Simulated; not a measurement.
## Cost against accuracy in the optics of Ba3SnS (model structure)

How far do the settings move the optical read-outs of Ba3SnS (model structure)? The cell was made here by substitution or stacking, whether or not such a phase is known. It was built so: All O replaced by S and Pb replaced by Sn in the Pm-3m structure of Ba3PbO.

Main program and level: unnamed code; DFT, PBE, plane-wave PAW, default files, scalar-relativistic, independent-particle optical response without local fields.

In doubt: too few empty bands were carried (step 2), so the values of those runs are not to be relied on.

## 1. The structure

It takes space group Pm-3m (No. 221, cubic). Conventional cell: a = 5.642 Å, b = 5.642 Å, c = 5.642 Å, α = 90.00°, β = 90.00°, γ = 90.00°. Nearest to Ba lie 2 S at 2.82 Å. Nearest to Sn lie 12 Ba at 3.99 Å. Nearest to S lie 6 Ba at 2.82 Å. All O replaced by S and Pb replaced by Sn in the Pm-3m structure of Ba3PbO. Farther neighbours and most contacts between anions are not listed.

Coordinates:

```cif
data_structure
_symmetry_space_group_name_H-M 'Pm-3m'
_symmetry_Int_Tables_number 221
_cell_length_a 5.6425
_cell_length_b 5.6425
_cell_length_c 5.6425
_cell_angle_alpha 90.000
_cell_angle_beta 90.000
_cell_angle_gamma 90.000
_cell_volume 179.64
loop_
_atom_site_label
_atom_site_type_symbol
_atom_site_symmetry_multiplicity
_atom_site_Wyckoff_symbol
_atom_site_fract_x
_atom_site_fract_y
_atom_site_fract_z
_atom_site_occupancy
Ba1 Ba 3 c 0.50000 0.50000 0.00000 1
Sn1 Sn 1 a 0.00000 0.00000 0.00000 1
S1 S 1 b 0.50000 0.50000 0.50000 1
```

## 2. Relaxation

The structure was built or cut out here, so it is relaxed before any spectrum is computed.

This step: DFT, PBE, plane-wave PAW, default files, scalar-relativistic, relaxation.

Input file input.yaml:

```yaml
crystal:
  lattice:
    - [5.64245298, 0.0, 0.0]
    - [0.0, 5.64245298, 0.0]
    - [0.0, 0.0, 5.64245298]
  atoms:
    - { symbol: Ba, position: [0.5, 0.5, 0.0] }
    - { symbol: Ba, position: [0.5, 0.0, 0.5] }
    - { symbol: Ba, position: [0.0, 0.5, 0.5] }
    - { symbol: Sn, position: [0.0, 0.0, 0.0] }
    - { symbol: S, position: [0.5, 0.5, 0.5] }
kpoints:
  mp_grid: { grid: [4, 4, 4] }
scf:
  occupations: { method: fermi_dirac, width: 0.05 }
hamiltonian:
  xc: pbe
  pseudopotentials: { kind: paw }
output:
  forces: true
  stress: true
relax:
  f_tol: 0.02
  max_steps: 50
  cell: {}
```

Launch:

```
dft run input.yaml --threads 4 --pin off --max-ram 8192MiB --backend cpu --events-out ev --progress --plain --runs-dir out
```

Numbers of over 12 decimals in the logs are rounded to 6 here.

What it wrote:

```text
Engine: dft, aarch64-unknown-linux-gnu
Pseudopotentials: kind: paw
Pseudopotential: Ba, paw, valence charge 10, recommended cutoff 420 eV (normal), Ba.paw
Pseudopotential: Sn, paw, valence charge 14, recommended cutoff 420 eV (normal), Sn.paw
Pseudopotential: S, paw, valence charge 6, recommended cutoff 420 eV (normal), S.paw
Functional definition: PBE
  parameter kappa = 0.804
[...]
F+E_penalty+E_count = -24780.17751934 eV   max|allowed force component| = 4.299e-30 eV/Å   (the final SCF, on the basis selected at the relaxed cell)
  cell:  # Å, volume = 215.8907 Å³
    - [5.998987, 0, 0]
    - [0, 5.998987, 0.0]
    - [0, 0.0, 5.998987]
  atoms:
    - { symbol: Ba, position: [0.5, 0.5, 0] }
    - { symbol: Ba, position: [0.5, 0, 0.5] }
    - { symbol: Ba, position: [0, 0.5, 0.5] }
    - { symbol: Sn, position: [0, 0, 0] }
    - { symbol: S, position: [0.5, 0.5, 0.5] }
[key lines of the parts left out:]
SCF converged after 6 iterations
Free energy (F): -24780.177519 eV
Fermi energy:    7.031370 eV
P = ⅓ Tr σ = 0.0246 GPa (0.246 kbar)
```

The job ended after 5.2 s (4 threads of Arm Neoverse V2, shared host; peak memory 0.58 GiB).

The steps of the relaxation:

```csv
step,energy less that of the first step (eV),largest force component (eV/Å),pressure (GPa),volume (Å³)
1,0.0000,0.0000,7.33,179.64
2,-0.6801,0.0000,1.24,207.21
3,-0.7108,0.0000,0.28,213.87
4,-0.7127,0.0000,0.02,215.89
5*,-0.7140,0.0000,0.02,215.89
```

Relaxation steps marked * repeat the geometry before them on a plane-wave basis chosen anew for their cell, so energy and pressure can jump there.

The run keeps the 48 symmetry operations that it works with, so distortions that break them were not tested.

```csv
"conventional cell, symmetrised",before,after,change
a (Å),5.642,5.999,+6.3 %
b (Å),5.642,5.999,+6.3 %
c (Å),5.642,5.999,+6.3 %
volume (Å³/atom),35.93,43.18,+20.2 %
```

The relaxed structure:

```xyz
5
Lattice="5.9990 0.0000 0.0000 0.0000 5.9990 0.0000 0.0000 0.0000 5.9990" Properties=species:S:1:pos:R:3 pbc="T T T"
Ba    2.9995    2.9995    0.0000
Ba    2.9995    0.0000    2.9995
Ba    0.0000    2.9995    2.9995
Sn    0.0000    0.0000    0.0000
S     2.9995    2.9995    2.9995
```

The relaxation ends with a pressure of 0.02 GPa.

## 3. Spectrum

With the density converged, the vertical transitions are summed over the zone.

This step: DFT, PBE, plane-wave PAW, default files, scalar-relativistic, independent-particle optical response without local fields.

Input file input.yaml:

```yaml
crystal:
  lattice:
    - [5.9989874453, 0.0, 0.0]
    - [0.0, 5.9989874453, 0.0]
    - [0.0, 0.0, 5.9989874453]
  atoms:
    - { symbol: Ba, position: [0.5, 0.5, 0.0] }
    - { symbol: Ba, position: [0.5, 0.0, 0.5] }
    - { symbol: Ba, position: [0.0, 0.5, 0.5] }
    - { symbol: Sn, position: [0.0, 0.0, 0.0] }
    - { symbol: S, position: [0.5, 0.5, 0.5] }
kpoints:
  mp_grid: { grid: [5, 5, 5] }
scf:
  occupations: { method: fermi_dirac, width: 0.05 }
hamiltonian:
  xc: pbe
  pseudopotentials: { kind: paw }
output:
  optics:
    e_range: [0, 22]
    de: 0.05
    sigma: 0.1
    drude_damping: 0.1
    nscf_kmesh: { grid: [8, 8, 8] }
    bands: { spectra_wanted_up_to: 22 }
```

What it wrote:

```text
[...]
Crystal: 5 atoms, lattice volume = 215.891 Å³
Basis set: ecut = 420 eV, 4169 PW (Γ)
Bands: 30, of which v1, the nominal top of the filled ones, is band 25 counted from 1 (24 counted from 0)
[...]
k-points: 10 of 125
[...]
SCF 1 converged in 10 iterations: F = -24780.185877 eV  dr2 = 8.22e-12
[...]
SCF converged after 10 iterations
Free energy (F): -24780.185877 eV
[...]
Fermi energy:    7.008861 eV
[...]
(head of the table of spectra)
# intraband_term = drude
# n_periodic_directions = 3
# eps1_interband_at_0(xx yy zz xy xz yz) = 60.679961 60.679961 60.679961 -0.000000 -0.000000 -0.000000
# eps1_interband_at_0_completed(xx yy zz) = 60.701014 60.701014 60.701014
# k_sum = mesh_cells
# eps2_relative_error = 0.0004
# drude_weight_relative_error = 0.0104
# eps1_interband_at_0_relative_error = 0.0037
# f_sum_interband_n_eff(xx yy zz) = 43.290565 43.290565 43.290565
# f_sum_interband_n_eff_momentum_only(xx yy zz) = 37.293936 37.293936 37.293936
# fermi_ev = 6.985265
# fermi_mp_grid = 8 8 8
# fermi_mp_shift = 0 0 0
# occupation_method = fermi_dirac
# smearing_width_ev = 5e-2
# drude_damping_ev = 1e-1
# drude_plasma_energy_squared_ev2(xx yy zz xy xz yz) = 0.302009 0.302009 0.302009 0.000000 0.000000 0.000000
# drude_plasma_energy_ev(xx yy zz) = 0.549554 0.549554 0.549554
# f_sum_intraband_n_eff(xx yy zz) = 0.047287 0.047287 0.047287
# f_sum_n_eff(xx yy zz) = 43.337852 43.337852 43.337852 of n_electrons = 50.000000
```

Elapsed: 2.8 min, on 4 threads; peak memory 3.1 GiB; 11 min of CPU time.

Numbers from this step:

```
main peak of the optical conductivity above 1 eV, first axis : 15.45 eV
Drude plasma energy, first axis                              : 0.5496 eV
bands summed                                                 : 137
spectra valid up to                                          : 26.21 eV
program's estimate of the k-sum error in Im epsilon          : 0.04 %
electrons in the f-sum                                       : 43.34
```

The Im ε, any direction has structure finer than the step of the table below, so its rows give means over 0.5 eV, whole bins alone (the curve runs from 0.3 to 22 eV). Peaks (eV: height): 1.80: 19.6, 6.65: 5.57.

Table of Im ε, any direction by photon energy; means over each step:

```csv
photon energy (eV),"Im ε, any direction"
1.0,14.4
1.5,16.0
2.0,15.3
2.5,9.08
3.0,5.09
3.5,4.72
4.0,3.79
4.5,2.81
5.0,1.62
5.5,1.62
6.0,1.77
6.5,4.19
7.0,3.37
7.5,1.91
8.0,1.49
8.5,1.09
9.0,0.951
9.5,0.998
10.0,0.977
10.5,0.596
11.0,0.432
11.5,0.294
12.0,0.186
12.5,0.191
13.0,0.323
13.5,0.425
14.0,1.25
14.5,1.80
15.0,2.52
15.5,2.48
16.0,1.48
16.5,1.67
17.0,2.07
17.5,1.81
18.0,1.64
18.5,1.21
19.0,0.973
19.5,0.788
20.0,0.868
20.5,0.635
21.0,0.574
21.5,0.450
```

## 4. Sum at the mesh points, 7×7×7

How good is the plain sum over mesh points?

Changes to input.yaml since step 3:

```diff
@@ -24,3 +24,4 @@
     drude_damping: 0.1
-    nscf_kmesh: { grid: [8, 8, 8] }
+    nscf_kmesh: { grid: [7, 7, 7] }
+    kdotp_interpolation: "off"
     bands: { spectra_wanted_up_to: 22 }
```

What it wrote:

```text
[...]
Crystal: 5 atoms, lattice volume = 215.891 Å³
Basis set: ecut = 420 eV, 4169 PW (Γ)
Bands: 30, of which v1, the nominal top of the filled ones, is band 25 counted from 1 (24 counted from 0)
[...]
k-points: 10 of 125
[...]
SCF 1 converged in 10 iterations: F = -24780.185877 eV  dr2 = 8.22e-12
[...]
SCF converged after 10 iterations
Free energy (F): -24780.185877 eV
[...]
Fermi energy:    7.008861 eV
[...]
(head of the table of spectra)
# intraband_term = drude
# n_periodic_directions = 3
[...]
# eps1_interband_at_0_completed(xx yy zz) = 39.067827 39.067827 39.067827
# k_sum = mesh_points (output.optics.kdotp_interpolation: off)
# f_sum_interband_n_eff(xx yy zz) = 42.190668 42.190668 42.190668
# f_sum_interband_n_eff_momentum_only(xx yy zz) = 36.844767 36.844767 36.844767
# fermi_ev = 6.994732
# fermi_mp_grid = 7 7 7
# fermi_mp_shift = 0 0 0
# occupation_method = fermi_dirac
# smearing_width_ev = 5e-2
# intraband_participation_number = 22.372533 of 343 mesh points
# intraband_mesh_spread = 2.871867
# drude_damping_ev = 1e-1
[...]
# drude_plasma_energy_ev(xx yy zz) = 0.337227 0.337227 0.337227
# intraband_mesh_error_estimate(xx yy zz lowest highest) = -0.723665 -0.723665 -0.723665 -0.723665 -0.723665
# f_sum_intraband_n_eff(xx yy zz) = 0.017806 0.017806 0.017806
# f_sum_n_eff(xx yy zz) = 42.208661 42.208661 42.208661 of n_electrons = 50.000000
```

It took 17 s on 4 threads; peak memory 0.85 GiB.

Read-outs, printed or worked out from the files:

```
Drude plasma energy, first axis : 0.3372 eV
bands summed                    : 125
spectra valid up to             : 23.62 eV
electrons in the f-sum          : 42.21
```

The sum runs over mesh points 0.15 Å⁻¹ apart with no interpolation, so peaks are partly noise of the mesh, and the Drude plasma energy, a sum over the Fermi surface, isn't converged.

The Im ε has structure finer than the step of the table below, so its rows give means over 1 eV, whole bins alone (the curve runs from 0.3 to 22 eV). Peaks (eV: height): base run 1.8: 19.6, 6.7: 5.57; sum at the mesh points, 7×7×7 0.6: 24.7, 1.5: 19.3, 2.0: 20.4, 2.4: 12.4, 6.5: 6.10, 7.5: 5.09, 15.4: 3.23.

The runs together. Im ε against photon energy; means over each step:

```csv
photon energy (eV),base run,"sum at the mesh points, 7×7×7"
1,15.7,16.5
2,14.7,14.7
3,5.62,5.48
4,3.85,3.83
5,1.83,1.81
6,2.12,2.34
7,3.54,3.51
8,1.44,1.28
9,0.949,0.955
10,0.943,0.964
11,0.425,0.413
12,0.199,0.206
13,0.321,0.324
14,1.16,1.18
15,2.41,2.40
16,1.65,1.64
17,1.92,1.91
18,1.65,1.64
19,0.960,0.982
20,0.794,0.782
21,0.536,0.537
```

The Drude plasma energy along the first axis goes from 0.550 to 0.337 eV, in 10 % of the base run's time.

## 5. Norm-conserving files

The geometry of step 3 again, with the potentials and the cutoff changed.

Another family of potentials for the same physics.

This step: DFT, PBE, plane waves, norm-conserving files, scalar-relativistic, independent-particle optical response without local fields.

Changes to input.yaml since step 4:

```diff
@@ -17,3 +17,3 @@
   xc: pbe
-  pseudopotentials: { kind: paw }
+  pseudopotentials: { kind: nc }
 output:
@@ -24,4 +24,3 @@
     drude_damping: 0.1
-    nscf_kmesh: { grid: [7, 7, 7] }
-    kdotp_interpolation: "off"
+    nscf_kmesh: { grid: [8, 8, 8] }
     bands: { spectra_wanted_up_to: 22 }
```

The cutoff isn't typed and follows the default for these files.

What it wrote:

```text
[...]
Crystal: 5 atoms, lattice volume = 215.891 Å³
Basis set: ecut = 979.609905 eV, 15155 PW (Γ)
Bands: 30, of which v1, the nominal top of the filled ones, is band 25 counted from 1 (24 counted from 0)
[...]
k-points: 10 of 125
[...]
SCF 1 converged in 9 iterations: F = -4797.256952 eV  dr2 = 1.69e-8
[...]
SCF converged after 9 iterations
Free energy (F): -4797.256952 eV
[...]
Fermi energy:    7.078768 eV
[...]
(head of the table of spectra)
# intraband_term = drude
# n_periodic_directions = 3
[...]
# eps1_interband_at_0_completed(xx yy zz) = 60.687532 60.687532 60.687532
# k_sum = mesh_cells
# eps2_relative_error = 0.0004
# drude_weight_relative_error = 0.0103
# eps1_interband_at_0_relative_error = 0.0047
# f_sum_interband_n_eff(xx yy zz) = 44.055941 44.055941 44.055941
# f_sum_interband_n_eff_momentum_only(xx yy zz) = 42.022123 42.022123 42.022123
# fermi_ev = 7.054829
# fermi_mp_grid = 8 8 8
# fermi_mp_shift = 0 0 0
# occupation_method = fermi_dirac
# smearing_width_ev = 5e-2
# drude_damping_ev = 1e-1
[...]
# drude_plasma_energy_ev(xx yy zz) = 0.548619 0.548619 0.548619
# f_sum_intraband_n_eff(xx yy zz) = 0.047126 0.047126 0.047126
# f_sum_n_eff(xx yy zz) = 44.103067 44.103067 44.103067 of n_electrons = 50.000000
```

The job ended after 4.7 min (4 threads; peak memory 4.4 GiB).

This step gave:

| Property | Result |
| --- | --- |
| Drude plasma energy, first axis | 0.5486 eV |
| bands summed | 137 |
| spectra valid up to | 26.22 eV |
| electrons in the f-sum | 44.10 |

The Im ε has structure finer than the step of the table below, so its rows give means over 0.5 eV, whole bins alone (the curve runs from 0.3 to 22 eV). Peaks (eV: height): base run 1.80: 19.6, 6.65: 5.57; norm-conserving files 1.80: 19.6, 6.65: 5.62, 15.45: 3.08.

The runs together. Table of Im ε by photon energy; means over each step:

```csv
photon energy (eV),base run,norm-conserving files
1.0,14.4,14.4
1.5,16.0,16.0
2.0,15.3,15.3
2.5,9.08,9.09
3.0,5.09,5.10
3.5,4.72,4.71
4.0,3.79,3.80
4.5,2.81,2.82
5.0,1.62,1.63
5.5,1.62,1.62
6.0,1.77,1.76
6.5,4.19,4.19
7.0,3.37,3.40
7.5,1.91,1.92
8.0,1.49,1.51
8.5,1.09,1.08
9.0,0.951,0.957
9.5,0.998,1.01
10.0,0.977,0.975
10.5,0.596,0.593
11.0,0.432,0.426
11.5,0.294,0.282
12.0,0.186,0.181
12.5,0.191,0.189
13.0,0.323,0.327
13.5,0.425,0.432
14.0,1.25,1.27
14.5,1.80,1.83
15.0,2.52,2.58
15.5,2.48,2.54
16.0,1.48,1.52
16.5,1.67,1.71
17.0,2.07,2.14
17.5,1.81,1.86
18.0,1.64,1.70
18.5,1.21,1.25
19.0,0.973,1.01
19.5,0.788,0.822
20.0,0.868,0.908
20.5,0.635,0.668
21.0,0.574,0.593
21.5,0.450,0.474
```

The conductivity's main peak above 1 eV stays at 15.4 eV and the Drude plasma energy along the first axis hardly moves (0.5496 to 0.5486 eV), at 1.7 times the base run's time.

## 6. All-electron LAPW

The same functional with all electrons and no frozen core.

This step: DFT, PBE, all-electron LAPW, scalar-relativistic, independent-particle optical response without local fields.

Changes to input.yaml since step 5:

```diff
@@ -17,3 +17,3 @@
   xc: pbe
-  pseudopotentials: { kind: nc }
+  pseudopotentials: { kind: all_electron, lapw: {} }
 output:
```

What it wrote:

```text
[...]
Crystal: 5 atoms, lattice volume = 215.891 Å³
Basis set: ecut = 181.573254 eV, 1213 PW (Γ), exchange–correlation at level 2
Bands: 72, of which v1, the nominal top of the filled ones, is band 60 counted from 1 (59 counted from 0)
[...]
k-points: 10 of 125
[...]
SCF 1 converged in 16 iterations: F = -843074.252196 eV  dr2 = 4.62e-12
[...]
SCF converged after 16 iterations
Free energy (F): -843074.252196 eV
[...]
Fermi energy:    9.069156 eV
[...]
(head of the table of spectra)
# intraband_term = drude
# n_periodic_directions = 3
[...]
# f_sum_interband_n_eff(xx yy zz) = 73.182337 73.182337 73.182337
# fermi_ev = 9.050857
# fermi_mp_grid = 8 8 8
# fermi_mp_shift = 0 0 0
# occupation_method = fermi_dirac
# smearing_width_ev = 5e-2
# intraband_participation_number = 30.549166 of 512 mesh points
# intraband_mesh_spread = 1.730590
# drude_damping_ev = 1e-1
[...]
# drude_plasma_energy_ev(xx yy zz) = 0.367493 0.367493 0.367493
[...]
# f_sum_intraband_n_eff(xx yy zz) = 0.021145 0.021145 0.021145
# f_sum_n_eff(xx yy zz) = 73.203738 73.203738 73.203738 of n_electrons = 120.000000
# n_bands = 177
# n_bands_set_by = photon_energy
# valid_up_to_ev = 27.546760
```

Wall time 85 s (4 threads); peak memory 1.3 GiB.

Numbers from this step:

* Drude plasma energy, first axis: 0.3675 eV
* bands summed: 177
* spectra valid up to: 27.55 eV
* electrons in the f-sum: 73.20

The sum runs over mesh points 0.13 Å⁻¹ apart with no interpolation, so peaks are partly noise of the mesh, and the Drude plasma energy, a sum over the Fermi surface, isn't converged.

The Im ε has structure finer than the step of the table below, so its rows give means over 1 eV, whole bins alone (the curve runs from 0.3 to 22 eV). Peaks (eV: height): base run 1.8: 19.6, 6.7: 5.57; all-electron LAPW 0.6: 26.9, 1.8: 24.9, 2.1: 15.2, 2.5: 12.5, 6.6: 5.72.

The runs together. Im ε against photon energy; means over each step:

```csv
photon energy (eV),base run,all-electron LAPW
1,15.7,16.3
2,14.7,14.7
3,5.62,5.63
4,3.85,3.81
5,1.83,1.85
6,2.12,2.19
7,3.54,3.72
8,1.44,1.07
9,0.949,1.11
10,0.943,0.858
11,0.425,0.449
12,0.199,0.211
13,0.321,0.315
14,1.16,1.17
15,2.41,2.39
16,1.65,1.68
17,1.92,1.91
18,1.65,1.63
19,0.960,0.974
20,0.794,0.799
21,0.536,0.529
```

The Drude plasma energy along the first axis goes from 0.550 to 0.367 eV, in 51 % of the base run's time. Part of this change is the error of a sum at mesh points without interpolation, not the method.

## 7. Runs side by side

Times are for 4 threads of Arm Neoverse V2, shared host. The runs compared:

```csv
no.,run,"Drude plasma energy, first axis (eV)",time,memory (GiB)
1,spectrum,0.5496,2.8 min,3.1
2,"sum at the mesh points, 7×7×7 (k not converged)",0.3372,17 s,0.85
3,norm-conserving files,0.5486,4.7 min,4.4
4,all-electron LAPW (k not converged),0.3675,85 s,1.3
```

## 8. Results

| Quantity | Value |
| --- | --- |
| main peak of the optical conductivity above 1 eV, first axis | 15.4 eV |
| Drude plasma energy, first axis | 0.550 eV |

**Reading.** The Drude plasma energy along the first axis moves most in “sum at the mesh points, 7×7×7” (-39 %) and “all-electron LAPW” (-33 %, partly through the sum over k). It changes by under 1 % in “norm-conserving files”. Along x the bare Drude plasma energy is 0.5 eV; Re ε first rises through zero at 3.30 eV, higher, since interband strength adds to the carriers'. Im ε is 4.0 there, so the loss peak at that energy is weak. Across the runs of step 7 the Drude plasma energy, first axis runs from 0.337 eV (sum at the mesh points, 7×7×7 (k not converged)) to 0.550 eV (spectrum), while the wall time spans a factor of 16. In the base run ε includes the program's bounded estimate of what the bands above those summed add. The carriers' damping of 0.1 eV is typed, not computed; at 0.8 eV the carriers give 0 % of Im ε along the first axis; the rest comes from the sum over bands, which at low energy also holds close bands and the noise of the mesh. Spin-orbit coupling is left out although heavy atoms are present. The cell grew by 20 % in the relaxation, which can come from the guessed start or, where layers or molecules are weakly bound, from the missing dispersion term; a larger cell lowers ε. The gap is so small that the smearing puts carriers across it; at a true gap they would be absent, and excitons are missing too. The Fermi-Dirac width of 0.05 eV acts as an electron temperature of 580 K in the carriers' term.

[Logs are printed without paths, hosts, clocks, repeated set-up lines and the standing remarks that a program may print on its own settings, such as how far it seeks lower states.]

[Hosts, paths, dates, database ids (printed as entryN), source tags and the programs' standing remarks are cut or masked in the printed files.]
